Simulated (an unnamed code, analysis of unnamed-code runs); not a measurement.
# Migration in RbIO3 (R3m): V_O hop (3.2 Å), charge 0, part 3 of 3

How high is the barrier when O changes place in RbIO3 (R3m)? The case: V_O hop (3.2 Å), charge 0, in a cell of 60 host atoms with 1 O taken out.

unnamed code; plane-wave PAW DFT, PBEsol; nudged elastic band between two relaxed defect structures.

So far, barrier forward (eV): step 4 (nudged elastic band, charge 0, PBEsol) 1.31; step 6 (barrier from single points, PBEsol, denser k-mesh) 1.40; step 8 (barrier from single points, HSE06) 1.90; step 10 (barrier from single points, r2SCAN) 1.64.

## Step 11: Saddle search from image 2

A minimum-mode search from an image of the band needs no end points, and checks the top by another method.

This step: plane-wave PAW DFT, PBEsol; minimum-mode saddle search in a defect supercell, started from an image of the band.

File q0.saddle/input.yaml:

```yaml
crystal:
  lattice:
    - [-3.15487098, 5.46439688, 7.83266062]
    - [6.30974197, 5.0e-08, 7.83266065]
    - [6.30974197, 10.92879367, -7.0e-08]
  atoms:
    - { symbol: Rb, position: [0.2650256, 0.25138784, 0.36914722] }
    - { symbol: Rb, position: [0.25313693, 0.5979266, 0.03790021] }
    - { symbol: Rb, position: [0.26032404, 0.92609743, 0.20558327] }
    - { symbol: Rb, position: [0.7535549, 0.09039548, 0.28658525] }
    - { symbol: Rb, position: [0.77160185, 0.42083611, 0.44518626] }
    - { symbol: Rb, position: [0.75363626, 0.76316616, 0.12336349] }
    - { symbol: I, position: [0.00025735, 0.00291963, 0.50028485] }
    - { symbol: I, position: [0.00273685, 0.33549744, 0.1655537] }
    - { symbol: I, position: [-0.00096983, 0.66890797, 0.3345354] }
    - { symbol: I, position: [0.5000157, 0.17451206, 0.07889359] }
    - { symbol: I, position: [0.50039737, 0.50250528, 0.24765556] }
    - { symbol: I, position: [0.50151011, 0.8103303, 0.42899412] }
    - { symbol: O, position: [0.29619142, 0.26717883, 0.10455198] }
    - { symbol: O, position: [0.29683487, 0.59335636, 0.27921039] }
    - { symbol: O, position: [0.29913133, 0.90880318, 0.45767585] }
    - { symbol: O, position: [0.79879829, 0.09654411, 0.0273412] }
    - { symbol: O, position: [0.79905179, 0.42494081, 0.19734079] }
    - { symbol: O, position: [0.79460483, 0.75666832, 0.36596933] }
    - { symbol: O, position: [0.02653593, 0.20444368, 0.30379504] }
    - { symbol: O, position: [0.02046466, 0.5384958, 0.47281476] }
    - { symbol: O, position: [0.01766741, 0.87547844, 0.14189382] }
    - { symbol: O, position: [0.51634944, 0.05532467, 0.22223493] }
    - { symbol: O, position: [0.52122283, 0.36522686, 0.38397701] }
    - { symbol: O, position: [0.52076158, 0.70795968, 0.05765807] }
    - { symbol: O, position: [0.01760247, 0.20645061, 0.08379753] }
    - { symbol: O, position: [0.01727669, 0.53950296, 0.2518222] }
    - { symbol: O, position: [0.01362187, 0.87283181, 0.41987666] }
    - { symbol: O, position: [0.52034882, 0.03064808, 0.00907339] }
    - { symbol: O, position: [0.51739348, 0.38153305, 0.15823109] }
    - { symbol: O, position: [0.52047872, 0.7055256, 0.32711725] }
    - { symbol: Rb, position: [0.25260367, 0.25783752, 0.87601315] }
    - { symbol: Rb, position: [0.24755478, 0.59635861, 0.53692048] }
    - { symbol: Rb, position: [0.25386365, 0.92122547, 0.71215302] }
    - { symbol: Rb, position: [0.76780112, 0.08048481, 0.79421738] }
    - { symbol: Rb, position: [0.75817778, 0.43048533, 0.95207835] }
    - { symbol: Rb, position: [0.76081276, 0.75170924, 0.62864803] }
    - { symbol: I, position: [0.00191159, 0.00347217, 1.00174795] }
    - { symbol: I, position: [0.00491931, 0.3320579, 0.66537084] }
    - { symbol: I, position: [0.00443473, 0.66617817, 0.83423371] }
    - { symbol: I, position: [0.50644268, 0.16773428, 0.5822706] }
    - { symbol: I, position: [0.49692769, 0.49422737, 0.74723927] }
    - { symbol: I, position: [0.50068532, 0.84275073, 0.92034102] }
    - { symbol: O, position: [0.30413406, 0.26482687, 0.61226644] }
    - { symbol: O, position: [0.28881813, 0.59848418, 0.78434894] }
    - { symbol: O, position: [0.29627033, 0.93293428, 0.94988484] }
    - { symbol: O, position: [0.79753471, 0.10139813, 0.52688738] }
    - { symbol: O, position: [0.80183128, 0.42026851, 0.69319199] }
    - { symbol: O, position: [0.80058651, 0.75814674, 0.86236804] }
    - { symbol: O, position: [0.02509567, 0.20171055, 0.8037823] }
    - { symbol: O, position: [0.01989198, 0.53786663, 0.97394955] }
    - { symbol: O, position: [0.01489555, 0.87508975, 0.64003378] }
    - { symbol: O, position: [0.52784554, 0.04983581, 0.72393849] }
    - { symbol: O, position: [0.51299423, 0.32233647, 0.86688073] }
    - { symbol: O, position: [0.51469932, 0.64391171, 0.55491056] }
    - { symbol: O, position: [0.02806164, 0.20153785, 0.58118596] }
    - { symbol: O, position: [0.01877105, 0.53748031, 0.75180918] }
    - { symbol: O, position: [0.02046363, 0.87150398, 0.92079608] }
    - { symbol: O, position: [0.52073359, 0.02957934, 0.50959176] }
    - { symbol: O, position: [0.51811867, 0.71876588, 0.83428796] }
basis:
  ecutwfc: 420
  xc_grid: 2
hamiltonian:
  xc: pbesol
kpoints:
  mp_grid: { grid: [1, 1, 1], shift: [0.25, 0.25, 0.25] }
scf:
  occupations: { method: fixed }
  max_iter: 150
output:
  forces: true
saddle:
  mode_guess:
    - [-0.0469, 0.017, -0.0142]
    - [0.0731, 0.0292, -0.023]
[... 2 atom lines left out ...]
    - [-0.0139, -0.0004, -0.0128]
[... 6 atom lines left out ...]
    - [0.008, 0.0398, -0.0157]
[... 2 atom lines left out ...]
    - [0.0355, 0.0589, -0.0577]
[... 7 atom lines left out ...]
    - [-0.0495, -0.012, -0.0572]
[... 6 atom lines left out ...]
    - [-0.0295, 0.0822, -0.0712]
[... 1 atom line left out ...]
    - [-0.0202, -0.0032, 0.0202]
[... 8 atom lines left out ...]
    - [0.1587, 0.0571, 0.2005]
[... 2 atom lines left out ...]
    - [0.0646, 0.1066, 0.0665]
[... 2 atom lines left out ...]
    - [0.0328, 0.0478, 0.0373]
[... 5 atom lines left out ...]
    - [-0.2002, -0.2642, -0.115]
    - [-0.2671, 0.3307, -0.6959]
[... 4 atom lines left out ...]
    - [0.002, -0.0017, 0.0223]
  f_tol: 0.05
  max_steps: 30
  order_check: false
  dr2_threshold: 1.0e-08
```

On the command line:

```
> dft run input.yaml --threads 32 --pin off --max-ram 84787MiB --backend cuda --events-out ev --progress --plain --runs-dir out --max-vram 78GiB
```

Numbers of over 12 decimals in the logs are rounded to 6 here.

Log:

```text
Warning: saddle: disabling space-group detection — the unstable mode generally breaks the start geometry's symmetry, and a symmetrised force would hide it, so no spatial operation reduces the k-mesh o [...]
Engine: dft, aarch64-unknown-linux-gnu
[...]
Pseudopotential: Rb, paw, valence charge 9, recommended cutoff 420 eV (normal), Rb.paw
Pseudopotential: I, paw, valence charge 17, recommended cutoff 420 eV (normal), I.paw
Pseudopotential: O, paw, valence charge 6, recommended cutoff 420 eV (normal), O.paw
Functional definition: PBEsol
[...]
Crystal: 59 atoms, lattice volume = 1080.247 Å³
Basis set: ecut = 420 eV, 21113 PW (Γ), exchange–correlation on 144×144×180 points (8 copies of the dense FFT grid, shifted against one another)
Bands: 320, of which v1, the nominal top of the filled ones, is band 261 counted from 1 (260 counted from 0)
[...]
k-points: 1
[...]
Functional: x = pbesol(κ = 0.804, μ = 0.123457), c = pbesol(β = 0.046)
[...]
SCF iter  12: F=-147389.276888 eV  HF=-147389.276888 eV  |F-HF|=2.15e-9  |Δ(HF+E_count)|=   1.95e-9  Δρ=6.39e-7  dr2=4.32e-9  ethr=1.92e-12  ⟨swp⟩=3.0  Hψ=1170  notcnv=0
SCF 1 converged in 12 iterations: F = -147389.276888 eV  dr2 = 4.32e-9
[...]
SCF 2 converged in 8 iterations: F = -147389.260905 eV  dr2 = 2.94e-9
[...]
saddle step   4: F+E_penalty+E_count = -147389.03163968 eV  max|allowed force component| = 1.196e0 eV/Å  curvature = +1.4193 eV/Å²  mode residual = 1.97e0 eV/Å²  Δτ_max = 0.0460 Å  (1 rotations, 4 for [...]
[...]
saddle step  20: F+E_penalty+E_count = -147388.37916516 eV  max|allowed force component| = 9.690e-1 eV/Å  curvature = -0.9681 eV/Å²  mode residual = 1.72e0 eV/Å²  Δτ_max = 0.2000 Å  (1 rotations, 3 fo [...]
[...]
saddle step  29: F+E_penalty+E_count = -147388.08616180 eV  max|allowed force component| = 8.478e-1 eV/Å  curvature = +0.7395 eV/Å²  mode residual = 1.76e0 eV/Å²  Δτ_max = 0.0513 Å  (1 rotations, 4 fo [...]
[...]
Error: the saddle search did not converge after 30 steps: max|allowed force component| = 9.12e-1 eV/Å (threshold 5.0e-2). At the last step the curvature along the mode is +0.671 eV/Å² (extrapolated fr [...]
[...]
```

Wall time 43 s (1 × NVIDIA GB200 with 32 threads of Arm Neoverse V2, shared host); peak memory 1.5 GiB.

No converged result was reached; the numbers in the log don't describe the system.

The program's message: “Error: the saddle search did not converge after 30 steps: max|allowed force component| = 9.12e-1 eV/Å (threshold 5.0e-2). At the last step the curvature along the mode is +0.671 eV/Å² (extrapolated fr …”

## Step 12: Results

* barrier forward: 1.31 eV
* barrier backward: 1.19 eV
* end less start: 0.12 eV
* hop length: 2.91 Å
* band iterations, as the log counts them: 12
* barrier from single points, PBEsol, denser k-mesh: 1.40 eV
* barrier from single points, HSE06: 1.90 eV
* barrier from single points, r2SCAN: 1.64 eV

**Reading.** The top of the band lies 1.31 eV above the start and 1.19 eV above the end. On the mesh of more k-points the top lies 1.40 eV above the start and 1.41 eV above the end, so the band's own sampling is not converged. Across functionals on this path (PBEsol 1.314, HSE06 1.901 and r2SCAN 1.641 eV) the forward values spread by 0.587 eV. The order of the top as a saddle was not checked for all atoms, so a bent path could be lower. Keep in mind: one k-point off the zone centre stands for the whole zone; spin–orbit coupling, which can matter with heavy atoms, is left out.

[Logs are printed without paths, hosts, clocks, repeated set-up lines and the standing remarks that a program may print on its own settings, such as how far it seeks lower states.]

[Hosts, paths, dates, database ids (printed as entryN), source tags and the programs' standing remarks are cut or masked in the printed files.]
